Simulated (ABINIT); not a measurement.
Planning a run of ABINIT 10.8.3.22 (patched build) on ZrO2 (Fm-3m). The input:

```
acell 3*1.0 Angstrom
rprim 
  0.000000000000 2.535000000000 2.535000000000
  2.535000000000 0.000000000000 2.535000000000
  2.535000000000 2.535000000000 0.000000000000
ntypat 2
znucl 40 8
natom 3
typat 1 2 2
xred 
  0.000000000000 0.000000000000 0.000000000000
  0.250000000000 0.250000000000 0.250000000000
  0.750000000000 0.750000000000 0.750000000000
pp_dirpath "pseudos"
pseudos "Zr.upf, O.upf"
ecut 36
ngkpt 4 4 4
nshiftk 1
shiftk 0 0 0
kptopt 1
chksymbreak 0
iscf -2
irdden 1
istwfk *1
nband 50
nbdbuf 4
tolwfr 1e-09
nstep 60
prtvol 0
indata_prefix "in"
outdata_prefix "out"
tmpdata_prefix "tmp"
```

The database entry behind the starting cell differs from later determinations by our own check (about 0.5 % short), so it need not match the best structure at ambient conditions.

```sh
abinit run.abi > log
```

Question: Estimate wall time and host memory on 1 MPI rank of Intel Xeon Platinum 8375C at 2.90GHz (Ice Lake), shared host.

It took 19 s; on shared hardware allow 9.3 s to 37 s. Peak host memory was 0.07 GiB.

[Paths, hosts, dates, memory and timing lines, banners, echoed tables and standing remarks are left out of the program output.]

[Logs are printed without paths, hosts, clocks, repeated set-up lines and the standing remarks that a program may print on its own settings, such as how far it seeks lower states.]

[Runs of the session that timed out or met a known fault of the program may be left out.]

[Hosts, paths, dates, database ids (printed as entryN), source tags and the programs' standing remarks are cut or masked in the printed files.]

[G0W0 gaps are taken among the corrected bands and points alone; a level outside them can change the order at an edge.]

[Where the unnamed code stands beside ABINIT at settings called matched, ABINIT's density can come from a denser mesh and the files from another edition; pairs whose starting gaps differed by over 0.03 eV were left out, so agreement reads better than it is.]
